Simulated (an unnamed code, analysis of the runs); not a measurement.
# A homologous series of junctions, from (CH2)2 chain with amine ends, between Au (111) faces with adatoms, part 4 of 5

Aim: the decay constant of the conductance with molecular length.

The experiment to be reproduced. Break junctions of alkanediamines with 2 to 8 carbons on gold gave a decay constant of 0.91 ± 0.03 per methylene group (Venkataraman et al., Nano Lett. (2006), arXiv:cond-mat/0603281).

unnamed code; DFT PBE, plane waves, PAW; relaxation of a junction, electrodes held but for their tips (the session's first sound run).

So far, conductance of the junction (G₀): step 3 (transmission between the leads, 86 atoms, molecule alkane …) 0.0115; step 6 (92 atoms, molecule alkane C4, amine ends, units 4) 0.00253.

### Step 8. Relaxing the junction, 98 atoms, molecule alkane C6, amine ends, units 6

This step: DFT PBE, plane waves, PAW; relaxation of a junction, electrodes held but for their tips (unnamed code).

System of this step: (CH2)6 chain with amine ends, between Au (111) faces with adatoms. The cell holds 98 atoms: 74 Au, 2 N, 6 C and 16 H. Cell: a = 8.825 Å, b = 8.825 Å, c = 31.904 Å, α = 90.0°, β = 90.0°, γ = 60.0°. Electrodes: Au (111) 3x3 face with an adatom; the apex atoms were set 10.624 Å apart; the free molecule is NCCCCCCN. Regions: lower lead, 37 atoms (37 Au); bridge, 24 atoms (2 N, 6 C and 16 H); upper lead, 37 atoms (37 Au). The structure is stacked along c, and the current runs across the ab planes.

The bridge and the electrodes' tips relax, while 72 atoms stay at the lead's spacing, so that the ends still repeat as a lead.

Contents of input.yaml:

```yaml
crystal:
  lattice:
    - [8.8246926292, 0.0, 0.0]
    - [4.4123463146, 7.6424079975, 0.0]
    - [0.0, 0.0, 31.9040272134]
  atoms:
    - { symbol: Au, position: [0.722222222, 0.722222222, 0.0] }
    - { symbol: Au, position: [0.722222222, 0.055555556, 0.0] }
    - { symbol: Au, position: [0.722222222, 0.388888889, 0.0] }
    - { symbol: Au, position: [0.055555556, 0.722222222, 0.0] }
    - { symbol: Au, position: [0.055555556, 0.055555556, 0.0] }
    - { symbol: Au, position: [0.055555556, 0.388888889, 0.0] }
    - { symbol: Au, position: [0.388888889, 0.722222222, 0.0] }
    - { symbol: Au, position: [0.388888889, 0.055555556, 0.0] }
    - { symbol: Au, position: [0.388888889, 0.388888889, 0.0] }
    - { symbol: Au, position: [0.833333333, 0.833333333, 0.075281315] }
    - { symbol: Au, position: [0.833333333, 0.166666667, 0.075281315] }
    - { symbol: Au, position: [0.833333333, 0.5, 0.075281315] }
    - { symbol: Au, position: [0.166666667, 0.833333333, 0.075281315] }
    - { symbol: Au, position: [0.166666667, 0.166666667, 0.075281315] }
    - { symbol: Au, position: [0.166666667, 0.5, 0.075281315] }
    - { symbol: Au, position: [0.5, 0.833333333, 0.075281315] }
    - { symbol: Au, position: [0.5, 0.166666667, 0.075281315] }
    - { symbol: Au, position: [0.5, 0.5, 0.075281315] }
    - { symbol: Au, position: [0.944444444, 0.944444444, 0.15056263] }
    - { symbol: Au, position: [0.944444444, 0.277777778, 0.15056263] }
    - { symbol: Au, position: [0.944444444, 0.611111111, 0.15056263] }
    - { symbol: Au, position: [0.277777778, 0.944444444, 0.15056263] }
    - { symbol: Au, position: [0.277777778, 0.277777778, 0.15056263] }
    - { symbol: Au, position: [0.277777778, 0.611111111, 0.15056263] }
    - { symbol: Au, position: [0.611111111, 0.944444444, 0.15056263] }
    - { symbol: Au, position: [0.611111111, 0.277777778, 0.15056263] }
    - { symbol: Au, position: [0.611111111, 0.611111111, 0.15056263] }
    - { symbol: Au, position: [0.055555556, 0.055555556, 0.225843945] }
    - { symbol: Au, position: [0.055555556, 0.388888889, 0.225843945] }
    - { symbol: Au, position: [0.055555556, 0.722222222, 0.225843945] }
[... 7 lines left out ...]
    - { symbol: "N", position: [0.763017079, 0.464953148, 0.307613849] }
    - { symbol: C, position: [0.755598029, 0.557928887, 0.346022287] }
    - { symbol: C, position: [0.704745018, 0.482923744, 0.383076133] }
    - { symbol: C, position: [0.694596008, 0.579696343, 0.423710896] }
    - { symbol: C, position: [0.643686045, 0.504911942, 0.460879387] }
    - { symbol: C, position: [0.633250348, 0.601837402, 0.501505822] }
    - { symbol: C, position: [0.582578531, 0.526586382, 0.538568997] }
    - { symbol: "N", position: [0.572693343, 0.619262524, 0.577250509] }
    - { symbol: H, position: [0.803294053, 0.512014258, 0.283490323] }
    - { symbol: H, position: [0.854878679, 0.335968623, 0.310561071] }
    - { symbol: H, position: [0.659581749, 0.69696152, 0.342073699] }
    - { symbol: H, position: [0.883308455, 0.546691736, 0.351628175] }
    - { symbol: H, position: [0.577668733, 0.492892067, 0.376993365] }
    - { symbol: H, position: [0.800798469, 0.343419929, 0.386752109] }
    - { symbol: H, position: [0.821544869, 0.569738632, 0.429877291] }
    - { symbol: H, position: [0.59840844, 0.719130527, 0.42014705] }
    - { symbol: H, position: [0.739978694, 0.365520913, 0.464468112] }
    - { symbol: H, position: [0.516828672, 0.514691083, 0.45469266] }
    - { symbol: H, position: [0.536913916, 0.741249504, 0.497837532] }
    - { symbol: H, position: [0.760160977, 0.592221702, 0.507587876] }
    - { symbol: H, position: [0.455523028, 0.536515512, 0.532855687] }
    - { symbol: H, position: [0.678717256, 0.387623983, 0.542608612] }
    - { symbol: H, position: [0.689878839, 0.612219511, 0.582690357] }
    - { symbol: H, position: [0.483868603, 0.748953503, 0.573793272] }
[... 29 lines left out ...]
    - { symbol: Au, position: [0.611111111, 0.944444444, 0.924718685] }
    - { symbol: Au, position: [0.611111111, 0.277777778, 0.924718685] }
    - { symbol: Au, position: [0.944444444, 0.611111111, 0.924718685] }
    - { symbol: Au, position: [0.944444444, 0.944444444, 0.924718685] }
    - { symbol: Au, position: [0.944444444, 0.277777778, 0.924718685] }
    - { symbol: Au, position: [0.277777778, 0.611111111, 0.924718685] }
    - { symbol: Au, position: [0.277777778, 0.944444444, 0.924718685] }
    - { symbol: Au, position: [0.277777778, 0.277777778, 0.924718685] }
kpoints:
  mp_grid: { grid: [2, 2, 1] }
scf:
  occupations: { method: fermi_dirac, width: 0.1 }
hamiltonian:
  xc: pbe
relax:
  constraints:
    - { sites: [0, 1, 2, 3, 4, 5, 6, 7, 8, 9, 10, 11, 12, 13, 14, 15, 16, 17, 18, 19, 20, 21, 22, 23, 24, 25, 26, 27, 28, 29, 30, 31, 32, 33, 34, 35, 62, 63, 64, 65, 66, 67, 68, 69, 70, 71, 72, 73, 74, 75, 76, 77, 78, 79, 80, 81, 82, 83, 84, 85, 86, 87, 88, 89, 90, 91, 92, 93, 94, 95, 96, 97] }
  f_tol: 0.05
  max_steps: 35
```

Launch:

```
$ dft run input.yaml --threads 16 --pin off --max-ram 61440MiB --backend cuda --events-out ev --progress --plain --runs-dir out --max-vram 78GiB
```

Numbers of over 12 decimals in the logs are rounded to 6 here.

Output:

```text
[...]
Crystal: 98 atoms, lattice volume = 2151.668 Å³
Basis set: ecut = 420 eV, 42029 PW (Γ), exchange–correlation on 120×120×432 points (8 copies of the dense FFT grid, shifted against one another)
Bands: 874, of which v1, the nominal top of the filled ones, is band 728 counted from 1 (727 counted from 0)
Symmetry: 1 space group operations
[...]
k-points: 4
[...]
- { symbol: Au, position: [0.505732, 0.483587, 0.631877] }
    - { symbol: Au, position: [0.277777778, 0.277778, 0.69887474] }
    - { symbol: Au, position: [0.277777778, 0.611111, 0.69887474] }
    - { symbol: Au, position: [0.277778, 0.944444, 0.69887474] }
    - { symbol: Au, position: [0.611111111, 0.277778, 0.69887474] }
    - { symbol: Au, position: [0.611111111, 0.611111, 0.69887474] }
[...]
- { symbol: Au, position: [0.944444, 0.277778, 0.924718685] }
    - { symbol: Au, position: [0.277777778, 0.611111, 0.924718685] }
    - { symbol: Au, position: [0.277778, 0.944444, 0.924718685] }
    - { symbol: Au, position: [0.277777778, 0.277778, 0.924718685] }
```

The job ended after 54 s (1 × NVIDIA GB200 with 16 threads of Arm Neoverse V2, shared host; peak memory 1.9 GiB; 2.7 min of CPU time).

The steps of the relaxation (22 of 29):

| step | energy less that of the first step (eV) | largest force component (eV/Å) |
| --- | --- | --- |
| 1 | 0.0000 | 1.5882 |
| 2 | -0.3234 | 0.8168 |
| 4 | -0.5493 | 0.2593 |
| 5 | -0.5873 | 0.2287 |
| 6 | -0.6165 | 0.2741 |
| 8 | -0.6557 | 0.3415 |
| 9 | -0.6709 | 0.3932 |
| 10 | -0.6875 | 0.3595 |
| 12 | -0.7231 | 0.0987 |
| 13 | -0.7416 | 0.0717 |
| 14 | -0.7610 | 0.1396 |
| 16 | -0.7976 | 0.1192 |
| 17 | -0.8145 | 0.0691 |
| 18 | -0.8296 | 0.0803 |
| 20 | -0.8560 | 0.1201 |
| 21 | -0.8667 | 0.1415 |
| 22 | -0.8749 | 0.1934 |
| 24 | -0.8828 | 0.1930 |
| 25 | -0.8872 | 0.1265 |
| 26 | -0.8888 | 0.0791 |
| 28 | -0.8907 | 0.0303 |
| 29 | -0.8915 | 0.0435 |

The atoms that moved most (Å):

| atom | dx | dy | dz | length |
| --- | --- | --- | --- | --- |
| H52 | -2.020 | 2.111 | 0.409 | 2.950 |
| H55 | -2.025 | 1.908 | 0.171 | 2.787 |
| H54 | -2.134 | 1.774 | 0.006 | 2.775 |
| H53 | -2.123 | 1.751 | 0.012 | 2.752 |
| C42 | -2.030 | 1.805 | 0.156 | 2.720 |
| C41 | -1.958 | 1.839 | 0.216 | 2.695 |
| H56 | -2.175 | 1.444 | 0.627 | 2.685 |
| H57 | -1.951 | 1.744 | 0.095 | 2.619 |

The largest force component on a free atom ends at 0.044 eV/Å, under the limit of 0.05. The apex atoms end 10.82 Å apart, and their nearest bridge atoms lie at 2.26 Å (Au–N) and 2.23 Å (Au–N).

### Step 9. Transmission, 98 atoms, molecule alkane C6, amine ends, units 6

This step: DFT PBE, plane waves, PAW; transmission of a junction between electrodes (unnamed code).

The transmission is computed for this geometry in the same way.

Contents of input.yaml:

```yaml
crystal:
  lattice:
    - [8.8246926292, 0.0, 0.0]
    - [4.4123463146, 7.6424079975, 0.0]
    - [0.0, 0.0, 31.9040272134]
  atoms:
    - { symbol: Au, position: [0.722222222, 0.722222222, 0.0] }
    - { symbol: Au, position: [0.722222222, 0.055555556, 0.0] }
    - { symbol: Au, position: [0.722222222, 0.388888889, 0.0] }
    - { symbol: Au, position: [0.055555556, 0.722222222, 0.0] }
    - { symbol: Au, position: [0.055555556, 0.055555556, 0.0] }
    - { symbol: Au, position: [0.055555556, 0.388888889, 0.0] }
    - { symbol: Au, position: [0.388888889, 0.722222222, 0.0] }
    - { symbol: Au, position: [0.388888889, 0.055555556, 0.0] }
    - { symbol: Au, position: [0.388888889, 0.388888889, 0.0] }
    - { symbol: Au, position: [0.833333333, 0.833333333, 0.075281315] }
    - { symbol: Au, position: [0.833333333, 0.166666667, 0.075281315] }
    - { symbol: Au, position: [0.833333333, 0.5, 0.075281315] }
    - { symbol: Au, position: [0.166666667, 0.833333333, 0.075281315] }
    - { symbol: Au, position: [0.166666667, 0.166666667, 0.075281315] }
    - { symbol: Au, position: [0.166666667, 0.5, 0.075281315] }
    - { symbol: Au, position: [0.5, 0.833333333, 0.075281315] }
    - { symbol: Au, position: [0.5, 0.166666667, 0.075281315] }
    - { symbol: Au, position: [0.5, 0.5, 0.075281315] }
    - { symbol: Au, position: [0.944444444, 0.944444444, 0.15056263] }
    - { symbol: Au, position: [0.944444444, 0.277777778, 0.15056263] }
    - { symbol: Au, position: [0.944444444, 0.611111111, 0.15056263] }
    - { symbol: Au, position: [0.277777778, 0.944444444, 0.15056263] }
    - { symbol: Au, position: [0.277777778, 0.277777778, 0.15056263] }
    - { symbol: Au, position: [0.277777778, 0.611111111, 0.15056263] }
    - { symbol: Au, position: [0.611111111, 0.944444444, 0.15056263] }
    - { symbol: Au, position: [0.611111111, 0.277777778, 0.15056263] }
    - { symbol: Au, position: [0.611111111, 0.611111111, 0.15056263] }
    - { symbol: Au, position: [0.055555556, 0.055555556, 0.225843945] }
    - { symbol: Au, position: [0.055555556, 0.388888889, 0.225843945] }
    - { symbol: Au, position: [0.055555556, 0.722222222, 0.225843945] }
[... 7 lines left out ...]
    - { symbol: "N", position: [0.6270239819, 0.6033807456, 0.3328000697] }
    - { symbol: C, position: [0.5182794734, 0.7514592931, 0.3609489553] }
    - { symbol: C, position: [0.4281586543, 0.6959597689, 0.393168811] }
    - { symbol: C, position: [0.3523641833, 0.820329294, 0.4304746402] }
    - { symbol: C, position: [0.2956309193, 0.7410462398, 0.46577818] }
    - { symbol: C, position: [0.3100040616, 0.8022139179, 0.509814471] }
    - { symbol: C, position: [0.3372287382, 0.6663964704, 0.5431355397] }
    - { symbol: "N", position: [0.3961274346, 0.6965120539, 0.5839858034] }
    - { symbol: H, position: [0.6800535327, 0.641310498, 0.3090806977] }
    - { symbol: H, position: [0.7295204919, 0.5050107242, 0.3488080981] }
    - { symbol: H, position: [0.4229587686, 0.8599457692, 0.3413957298] }
    - { symbol: H, position: [0.5996710277, 0.7966882328, 0.3768794751] }
    - { symbol: H, position: [0.3271790866, 0.6775357926, 0.3774533439] }
    - { symbol: H, position: [0.5258522568, 0.565819809, 0.405317067] }
    - { symbol: H, position: [0.4545654742, 0.8459163641, 0.4426847428] }
    - { symbol: H, position: [0.2432859158, 0.9482891169, 0.4205299793] }
    - { symbol: H, position: [0.3820471592, 0.5976339731, 0.464668769] }
    - { symbol: H, position: [0.1625464818, 0.7643308624, 0.4600639949] }
    - { symbol: H, position: [0.1959826168, 0.9302547402, 0.5174932905] }
    - { symbol: H, position: [0.4249438743, 0.8204605206, 0.5105596793] }
    - { symbol: H, position: [0.2179661712, 0.6594280991, 0.5485879285] }
    - { symbol: H, position: [0.4377293018, 0.5363919806, 0.5321148661] }
    - { symbol: H, position: [0.4907925922, 0.7299105777, 0.5799448136] }
    - { symbol: H, position: [0.2964389236, 0.7981672615, 0.6000202721] }
[... 29 lines left out ...]
    - { symbol: Au, position: [0.611111111, 0.944444444, 0.924718685] }
    - { symbol: Au, position: [0.611111111, 0.277777778, 0.924718685] }
    - { symbol: Au, position: [0.944444444, 0.611111111, 0.924718685] }
    - { symbol: Au, position: [0.944444444, 0.944444444, 0.924718685] }
    - { symbol: Au, position: [0.944444444, 0.277777778, 0.924718685] }
    - { symbol: Au, position: [0.277777778, 0.611111111, 0.924718685] }
    - { symbol: Au, position: [0.277777778, 0.944444444, 0.924718685] }
    - { symbol: Au, position: [0.277777778, 0.277777778, 0.924718685] }
kpoints:
  mp_grid: { grid: [4, 4, 1] }
scf:
  occupations: { method: fermi_dirac, width: 0.1 }
hamiltonian:
  xc: pbe
output:
  transmission: { leads: [[89, 0]], e_range: [-0.7, 0.7], de: 0.035, kmesh: [4, 4] }
  dos: { projected: true, e_range: [-5, 4] }
  write_potential: true
  write_density: true
  volumetric_format: npy
```

Output:

```text
[...]
Crystal: 98 atoms, lattice volume = 2151.668 Å³
Basis set: ecut = 420 eV, 42029 PW (Γ)
Bands: 874, of which v1, the nominal top of the filled ones, is band 728 counted from 1 (727 counted from 0)
Symmetry: 1 space group operations
[...]
k-points: 10 of 16 (time reversal used)
[...]
transmission: 441 of 490 steps passed
[...]
SCF converged after 9 iterations
[...]
--- Transmission ---
  basis      : 595 plane waves across, 49 finite elements along
  points     : 10, standing for a mesh of 4 x 4
  on the GPU : 10 of these points
[...]
filled         : 0.8 meV over the level at which it is neutral
    channels       : 7.687500e0 a spin
[...]
junction   : crystal 0 to crystal 0, -0.50 to 29.00 Å
    transmission   : 2.302822e-5 a spin
[...]
resistance     : 3.7592e2 Ω µm² beyond half of each lead's own
```

Wall time 3.8 min (1 × NVIDIA GB200 with 16 threads); peak memory 19 GiB.

Table of transmission, one spin by energy, zero at the Fermi level:

| energy (eV) | transmission, one spin |
| --- | --- |
| -0.700 | 1.9e-5 |
| -0.630 | 1.9e-5 |
| -0.560 | 2.1e-5 |
| -0.490 | 2.2e-5 |
| -0.420 | 2.0e-5 |
| -0.350 | 1.9e-5 |
| -0.315 | 1.9e-5 |
| -0.245 | 2.0e-5 |
| -0.175 | 2.0e-5 |
| -0.105 | 2.1e-5 |
| -0.035 | 2.2e-5 |
| 0.000 | 2.3e-5 |
| 0.035 | 2.4e-5 |
| 0.105 | 2.6e-5 |
| 0.175 | 2.9e-5 |
| 0.210 | 3.6e-5 |
| 0.245 | 3.3e-5 |
| 0.315 | 2.2e-5 |
| 0.350 | 2.1e-5 |
| 0.420 | 2.0e-5 |
| 0.490 | 2.1e-5 |
| 0.560 | 2.2e-5 |
| 0.630 | 2.3e-5 |
| 0.700 | 2.4e-5 |

The conductance is 2.3e-5 G₀. The conductance is 0.0092 times that of the last run that gave one. The lead's Hamiltonian steps by 26.7 meV, which the program calls too much for a lead. The largest term of the program's error estimate is over 1000 %, from band edges of the leads and from resonances.

### Step 10. Landauer integrals, 98 atoms

This step: Landauer integrals over the computed T(E), interpolated linearly between its energies (analysis of the runs above).

The thermopower is -6.51 μV/K. The Lorenz ratio is 1.01, where the Wiedemann-Franz law gives 1. These values rest on a semilocal level alignment and on the mesh across the current. Moving the level by up to 0.1 eV either way gives -11 to -4.8 μV/K.

(Part 4 of 5 ends here.)

[Logs are printed without paths, hosts, clocks, repeated set-up lines and the standing remarks that a program may print on its own settings, such as how far it seeks lower states.]

[Hosts, paths, dates, database ids (printed as entryN), source tags and the programs' standing remarks are cut or masked in the printed files.]
